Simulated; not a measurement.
# Moving the knobs of a GW run on CBrF3 (P2_1/c)

A base run on CBrF3 (P2_1/c), then changed inputs.

Method: G0W0 on PBE, plane waves, PAW; PAW set soft_1.

## Step 1: Starting point

It takes space group P2_1/c (No. 14, monoclinic). The conventional cell has a = 7.962 Å, b = 5.853 Å, c = 8.146 Å, α = 90.00°, β = 111.72°, γ = 90.00°. Nearest to C lie 3 F at 1.34 Å and 1 Br at 1.95 Å. Nearest to Br lie 1 C at 1.95 Å. Nearest to F lie 1 C at 1.34 Å. F has 1 C at 1.34 Å nearest. Farther neighbours and most contacts between anions are not listed.

Geometry: measured cell, ions relaxed with PBE. The runs that relaxed it are not among those shown.

## Step 2: The base run: 2×2×2 mesh, 489 empty bands, screening to 72 eV, PAW set soft_1 files

Now the one-shot GW correction: screening in the RPA, then the self-energy of the levels asked for. This step takes PAW set soft_1 files.

File input.yaml:

```yaml
crystal:
  lattice:
    - [7.9616, 0.0, 0.0]
    - [0.0, 5.8533, 0.0]
    - [-3.0148630402, 0.0, 7.5675568613]
  atoms:
    - { symbol: C, position: [0.8019228836, 0.1087765861, 0.6875466131] }
    - { symbol: C, position: [0.1980771164, 0.6087765861, 0.8124533869] }
    - { symbol: C, position: [0.1980771164, 0.8912234139, 0.3124533869] }
    - { symbol: C, position: [0.8019228836, 0.3912234139, 0.1875466131] }
    - { symbol: Br, position: [0.6476672577, 0.8868198133, 0.741661624] }
    - { symbol: Br, position: [0.3523327423, 0.3868198133, 0.758338376] }
    - { symbol: Br, position: [0.3523327423, 0.1131801867, 0.258338376] }
    - { symbol: Br, position: [0.6476672577, 0.6131801867, 0.241661624] }
    - { symbol: F, position: [0.9620068759, 0.121725103, 0.8217929354] }
    - { symbol: F, position: [0.0379931241, 0.621725103, 0.6782070646] }
    - { symbol: F, position: [0.0379931241, 0.878274897, 0.1782070646] }
    - { symbol: F, position: [0.9620068759, 0.378274897, 0.3217929354] }
    - { symbol: F, position: [0.7241975736, 0.3156138772, 0.6613413935] }
    - { symbol: F, position: [0.2758024264, 0.8156138772, 0.8386586065] }
    - { symbol: F, position: [0.2758024264, 0.6843861228, 0.3386586065] }
    - { symbol: F, position: [0.7241975736, 0.1843861228, 0.1613413935] }
    - { symbol: F, position: [0.8298667462, 0.0478050269, 0.5413839642] }
    - { symbol: F, position: [0.1701332538, 0.5478050269, 0.9586160358] }
    - { symbol: F, position: [0.1701332538, 0.9521949731, 0.4586160358] }
    - { symbol: F, position: [0.8298667462, 0.4521949731, 0.0413839642] }
kpoints:
  mp_grid: { grid: [2, 2, 2] }
hamiltonian:
  xc: pbe
  pseudopotentials: { kind: paw, paw: { folder: soft_1 } }
scf:
  occupations: { method: fixed }
gw:
  n_empty_bands: 489
  ecut_chi: 72
  qp_bands: [v4, c4]
  qp_kpoints: band_edges
  screening: { model: contour_deformation }
```

The run is started by

```bash
> dft run input.yaml --threads 2 --pin off --max-ram 92160MiB --backend cuda --events-out ev --progress --plain --runs-dir out --devices 1 --max-vram 13GiB
```

Numbers of over 12 decimals in the logs are rounded to 6 here.

The program printed:

```text
GPUs: using 1 of 1 available (devices: 1).
Engine: dft, x86_64-unknown-linux-gnu
Pseudopotentials: kind: paw
Pseudopotential: C, paw, valence charge 4, recommended cutoff 420 eV (normal), soft_1/C.paw
Pseudopotential: Br, paw, valence charge 7, recommended cutoff 420 eV (normal), soft_1/Br.paw
Pseudopotential: F, paw, valence charge 7, recommended cutoff 420 eV (normal), soft_1/F.paw
Functional definition: PBE
  parameter kappa = 0.804
  parameter beta = 0.066725
  exchange = pbe_x(kappa = kappa, mu = beta*pi^2/3)
  correlation = pbe_c(beta = beta)
device memory: the entry about to start is reckoned to put 3.4 GiB on a device that reports 52.3 GiB free (of which the cap on the GPU budget leaves the run 13.0 GiB)
GPU FFT provider: cuFFT
GPU libraries: cuBLAS 13.8.2, cuFFT 12.4.0, cuSOLVER 12.3.4
Crystal: 20 atoms, lattice volume = 352.661 Å³
Basis set: ecut = 420 eV, 6897 PW (Γ)
Bands: 84, of which v1, the nominal top of the filled ones, is band 64 counted from 1 (63 counted from 0)
Symmetry: 4 space group operations
Space group: P21/c (ITA 14), of the structure as read, at distance tolerance 7.1e-5 Å
k-points: 8
Non-local potential: C, projectors of the file, l = 0: 2, l = 1: 2, l = 2: 1
Non-local potential: Br, projectors of the file, l = 0: 2, l = 1: 2, l = 2: 2
Non-local potential: F, projectors of the file, l = 0: 2, l = 1: 2, l = 2: 1
PAW form: soft (Blöchl's): semilocal exchange-correlation on the pseudo side does not see the compensation charge
PAW one-centre angular grid: C, 110 points (default); XC on 64 Gauss nodes
PAW one-centre angular grid: Br, 110 points (default); XC on 64 Gauss nodes
PAW one-centre angular grid: F, 110 points (default); XC on 64 Gauss nodes
Initial density: superposition of atomic densities (chi_scale 0.1, normalization cell, long waves kept (reshape's long-wave potential 0.82 eV rms))
Initial wavefunctions: pseudopotential atomic-orbital guess
GPU buffer pool allocated for 129600 grid points (all kernels)
GPU transforms: local potential and band sums: pruned to the plane-wave sphere, on 54×40×60
Functional: x = pbe(κ = 0.804, μ = 0.219515), c = pbe(β = 0.066725)
SCF iter   1: F=—  HF=-21834.562592 eV  |F-HF|=—  |Δ(HF+E_count)|=         —  Δρ=6.67e-2  dr2=1.39e1  ethr=3.10e-3  ⟨swp⟩=5.0  Hψ=2449  notcnv=0  defer=135
preconditioner: auto → Resta (q_TF=auto, 2.304 Å⁻¹)  ε∞=2.7  [insulator: Δε(μ)=5.679 eV  Ē_g=16.985 eV  n_scr=66 (ndim 8)  ℏωp=22.4 eV  f_vac=0.154  ε∞_Penn≈2.7]
SCF iter   2: F=—  HF=-21830.787131 eV  |F-HF|=—  |Δ(HF+E_count)|=    3.78e0  Δρ=3.32e-2  dr2=2.42e0  ethr=3.10e-3  ⟨swp⟩=3.0  Hψ=1118  notcnv=0  defer=138
SCF iter   3: F=—  HF=-21830.146059 eV  |F-HF|=—  |Δ(HF+E_count)|=   6.41e-1  Δρ=9.45e-3  dr2=2.77e-1  ethr=1.89e-3  ⟨swp⟩=3.0  Hψ=1256  notcnv=0  defer=135
[...]
NSCF: frozen V_eff on 1 k-points
SCF converged after 10 iterations
Free energy (F): -21830.083603 eV
Harris-Foulkes:  -21830.083603 eV  (|F-HF|=1.51e-8)
Internal energy: -21830.083603 eV  (E = F + TS)
E sigma→0 (E₀):  -21830.083603 eV
Fermi energy:    0.045670 eV
--- Per-component energies (eV) ---
  E_band       = -1148.257008
  E_kinetic    = 3226.581745
  E_local      = -12182.180116  (includes V_loc(G=0)·N_el)
  E_nonlocal   = 1341.176571
  E_hartree    = 4609.763658
  E_xc         = -1883.806118
  E_vxc        = -1831.705231  (∫ρ·V_xc dr)
  E_paw        = -12110.559974  (= ΣΔE_a)
  E_vpaw       = -921.669358  (= ΣTr[D̂ρ^β])
  E_aug_tail   = 0.008404  (compensation charges beyond the density's cutoff)
  E_ewald      = -4831.067773
  E_smearing   = -0.000000  (= −TS)
  E_closure    = -0.000000  (closes the sum)
  Σ components = -21830.083603   (vs F -21830.083603, Δ=0.00e0)
--- Band table (eV; the first three rows and the last of 8) ---
  k-point 0: bands = [... 60 lower, -0.1494, -0.0673, -0.0209, -0.0039, 4.9618, 5.2394, 5.4456, 5.5727, ... 16 higher]
  k-point 1: bands = [... 60 lower, -0.1213, -0.1213, -0.0167, -0.0167, 5.0731, 5.0731, 5.5605, 5.5605, ... 16 higher]
  k-point 2: bands = [... 60 lower, -0.2823, -0.2823, 0.0290, 0.0290, 5.3272, 5.3272, 5.5062, 5.5062, ... 16 higher]
  k-point 7: bands = [... 60 lower, -0.2233, -0.2233, -0.0634, -0.0634, 5.2538, 5.2538, 5.4070, 5.4070, ... 16 higher]
--- G₀W₀: contour deformation, 5 samples at zero and on the imaginary axis and 0 off it, 8 q-points, 489 empty bands' worth ---
  eigenvalues of the whole cell's RPA ε∞ on this k-mesh (on a slab, of 1 + 4πα/V) = 1.9477, 2.1337, 2.1676; static W/v taken at q = 0 is 0.477988
  bands read: the sum over 553 bands ends inside a degenerate multiplet in 6 slots, whose members it reads at an even weight; the widest, k=1: bands 553 to 554 (counted from 1) at 1/2 each
  gw.qp_kpoints: band_edges: 8 of 8 stored k-points solved, in 1 pass; an edge of the gap read off the rows below is read off those points alone
    ik  band        ε_KS         Σx   Σc(E_QP)       V_xc       Z   E_QP_lin       E_QP  E_QP is
     0    61     -0.1494   -20.7593     2.4181   -16.3667  0.8281    -2.1653    -2.1239  root
     0    62     -0.0673   -20.5510     2.3317   -16.2772  0.8284    -2.0491    -2.0093  root
     0    63     -0.0209   -20.4329     2.3000   -16.1985  0.8290    -1.9943    -1.9552  root
     0    64     -0.0039   -20.7404     2.3392   -16.4640  0.8286    -1.9801    -1.9411  root
     0    65      4.9618   -10.1963    -3.1336   -15.5359  0.8415     7.2069     7.1677  root
     0    66      5.2394   -10.7965    -3.2172   -16.3153  0.8382     7.5869     7.5410  root
     0    67      5.4456   -10.7602    -3.2826   -16.2163  0.8429     7.6606     7.6191  root
     0    68      5.5727   -11.3782    -3.3440   -17.0967  0.8352     8.0022     7.9473  root
[...]
7    65      5.2538   -10.4724    -3.2222   -15.9416  0.8402     7.5443     7.5009  root
     7    66      5.2538   -10.4724    -3.2222   -15.9416  0.8402     7.5443     7.5009  root
     7    67      5.4070   -11.0222    -3.2718   -16.6250  0.8370     7.7875     7.7380  root
     7    68      5.4070   -11.0222    -3.2718   -16.6250  0.8370     7.7875     7.7380  root
```

The job ended after 23 s (1 × NVIDIA H100 80GB HBM3 (shared by 6 runs) with 2 threads of AMD EPYC 7R13 (Zen 3), shared host; peak memory 2 GiB).

In the SCF lines HF is the Harris–Foulkes energy and dr2 the Hartree energy of the density residual, in eV; the loop may stop once dr2 is under the threshold and the program's other checks hold. Hψ counts applications of the Hamiltonian.

This step gave:

```yaml
bands_summed: 553
rpa_eps_infinity_on_this_mesh_eigenvalues: 1.948, 2.134, 2.168
plane_waves_in_the_screening_matrix: 483
q_points_in_the_mesh: 8
g0w0_gap_on_the_mesh: 9.050 eV
k_of_the_valence_top: -0.5, -0.5, 0
k_of_the_conduction_bottom: 0, 0, 0
starting_gap_on_the_mesh: 4.916 eV
z_at_the_valence_top: 0.8292
z_at_the_conduction_bottom: 0.8415
least_direct_g0w0_gap_on_the_computed_points: 9.109 eV
```

The gap on the mesh goes from 4.92 eV to 9.05 eV, a correction of +4.13 eV. Between the two edge states, bare exchange in place of the xc potential would open the gap by 9.58 eV, and correlation takes back 5.44 eV.

## Step 3: Variant: norm-conserving files, smooth pair densities

This step: G0W0 on PBE, plane waves, norm-conserving pseudopotentials.

Edit input.yaml of step 2 so:

```diff
@@ -30,3 +30,3 @@
   xc: pbe
-  pseudopotentials: { kind: paw, paw: { folder: soft_1 } }
+  pseudopotentials: { kind: nc }
 scf:
@@ -34,4 +34,4 @@
 gw:
-  n_empty_bands: 489
-  ecut_chi: 72
+  n_empty_bands: 573
+  ecut_chi: 80
   qp_bands: [v4, c4]
@@ -39 +39,2 @@
   screening: { model: contour_deformation }
+  pair_densities: pseudo
```

The program printed:

```text
GPUs: using 1 of 1 available (devices: 1).
[...]
GPU FFT provider: cuFFT
GPU libraries: cuBLAS 13.8.2, cuFFT 12.4.0, cuSOLVER 12.3.4
Crystal: 20 atoms, lattice volume = 352.661 Å³
Basis set: ecut = 1320 eV, 38407 PW (Γ)
Bands: 84, of which v1, the nominal top of the filled ones, is band 64 counted from 1 (63 counted from 0)
Symmetry: 4 space group operations
[...]
k-points: 8
[...]
GPU buffer pool allocated for 691200 grid points (all kernels)
[...]
SCF iter   1: F=—  HF=-10988.738646 eV  |F-HF|=—  |Δ(HF+E_count)|=         —  Δρ=7.44e-2  dr2=1.46e1  ethr=3.10e-3  ⟨swp⟩=5.0  Hψ=2859  notcnv=0  defer=133
[...]
SCF iter  10: F=-10983.642403 eV  HF=-10983.642402 eV  |F-HF|=4.02e-8  |Δ(HF+E_count)|=   5.07e-7  Δρ=2.75e-6  dr2=3.81e-8  ethr=7.81e-11  ⟨swp⟩=16.6  Hψ=4264  notcnv=0
SCF 1 converged in 10 iterations: F = -10983.642403 eV  dr2 = 3.81e-8
[...]
NSCF: frozen V_eff on 8 k-points
[...]
G₀W₀ screening: q 1/8
[... further progress lines ...]
[...]
SCF converged after 10 iterations
Free energy (F): -10983.642403 eV
[...]
Internal energy: -10983.642403 eV  (E = F + TS)
E sigma→0 (E₀):  -10983.642403 eV
Fermi energy:    0.048048 eV
[...]
--- Band table (eV; the first three rows and the last of 8) ---
  k-point 0: bands = [... 60 lower, -0.1469, -0.0653, -0.0192, -0.0016, 4.9596, 5.2374, 5.4422, 5.5709, ... 16 higher]
  k-point 1: bands = [... 60 lower, -0.1187, -0.1187, -0.0145, -0.0145, 5.0710, 5.0710, 5.5581, 5.5581, ... 16 higher]
  k-point 2: bands = [... 60 lower, -0.2793, -0.2793, 0.0310, 0.0310, 5.3248, 5.3248, 5.5039, 5.5039, ... 16 higher]
  k-point 7: bands = [... 60 lower, -0.2208, -0.2208, -0.0614, -0.0614, 5.2510, 5.2510, 5.4046, 5.4046, ... 16 higher]
[...]
0    61     -0.1469   -17.9854     2.3364   -13.6062  0.8260    -2.2343    -2.1897  root
     0    62     -0.0653   -17.6799     2.2448   -13.4160  0.8262    -2.1276    -2.0843  root
     0    63     -0.0192   -17.5292     2.2100   -13.3044  0.8269    -2.0766    -2.0340  root
     0    64     -0.0016   -17.8506     2.2533   -13.5847  0.8265    -2.0564    -2.0141  root
     0    65      4.9596    -8.1429    -3.1902   -13.4195  0.8389     7.0802     7.0459  root
     0    66      5.2374    -8.5501    -3.2764   -13.9996  0.8355     7.4506     7.4105  root
     0    67      5.4422    -8.2788    -3.3375   -13.6317  0.8404     7.4925     7.4576  root
     0    68      5.5709    -8.8670    -3.4061   -14.5031  0.8324     7.8482     7.8009  root
[...]
7    65      5.2510    -8.2531    -3.2809   -13.6513  0.8376     7.4062     7.3683  root
     7    66      5.2510    -8.2531    -3.2809   -13.6513  0.8376     7.4062     7.3683  root
     7    67      5.4046    -8.6462    -3.3329   -14.1745  0.8343     7.6430     7.6000  root
     7    68      5.4046    -8.6462    -3.3329   -14.1745  0.8343     7.6430     7.6000  root
```

Run time: 57 s. Hardware: 1 × NVIDIA H100 80GB HBM3 (shared by 6 runs) with 2 threads; peak memory 5.7 GiB; 86 s of CPU time.

The G0W0 gap on the mesh is 9.006 eV.

Against the base:

| setting | base | variant |
| --- | --- | --- |
| files | PAW set soft_1 | norm-conserving |
| empty bands | 489 | 573 |
| screening cutoff (eV) | 72 | 80 |
| pair densities | - | pseudo |

| quantity | variant | base |
| --- | --- | --- |
| starting gap on the mesh | 4.912 | 4.916 |
| G0W0 gap on the mesh | 9.006 | 9.050 |
| least direct G0W0 gap on the computed points | 9.060 | 9.109 |
| Z at the valence top | 0.827 | 0.829 |
| Z at the conduction bottom | 0.839 | 0.841 |

## Step 4: Outcome

| Quantity | Value |
| --- | --- |
| base | 9.05 eV, 23 s |
| norm-conserving files, smooth pair densities | 9.01 eV, 57 s |

Norm-conserving files, smooth pair densities: the gap moves by −0.04 eV and the time by a factor of 2.5 (the plane-wave cutoff goes from 420 to 1320 eV). The variant differs from the base in files, empty bands, screening cutoff and pair densities together, so the change can't be laid to one of them. All runs here use a coarse mesh and modest cutoffs; they test settings and are not final values. The 2×2×2 mesh is coarse for this cell (its supercell is 12 Å along the shortest edge). The RPA ε∞ on it, from the PBE start, is 1.95, 2.13 and 2.17; such meshes misread the long-range screening, most where the gap is narrow. The many-body steps are scalar-relativistic: spin-orbit coupling is not in them.

[Paths, hosts, dates, memory and timing lines, banners, echoed tables and standing remarks are left out of the program output.]

[Logs are printed without paths, hosts, clocks, repeated set-up lines and the standing remarks that a program may print on its own settings, such as how far it seeks lower states.]

[Runs of the session that timed out or met a known fault of the program may be left out.]

[Cells called generated may have been cut or substituted from an entry of the Crystallography Open Database or the Materials Project.]

[Hosts, paths, dates, database ids (printed as entryN), source tags and the programs' standing remarks are cut or masked in the printed files.]
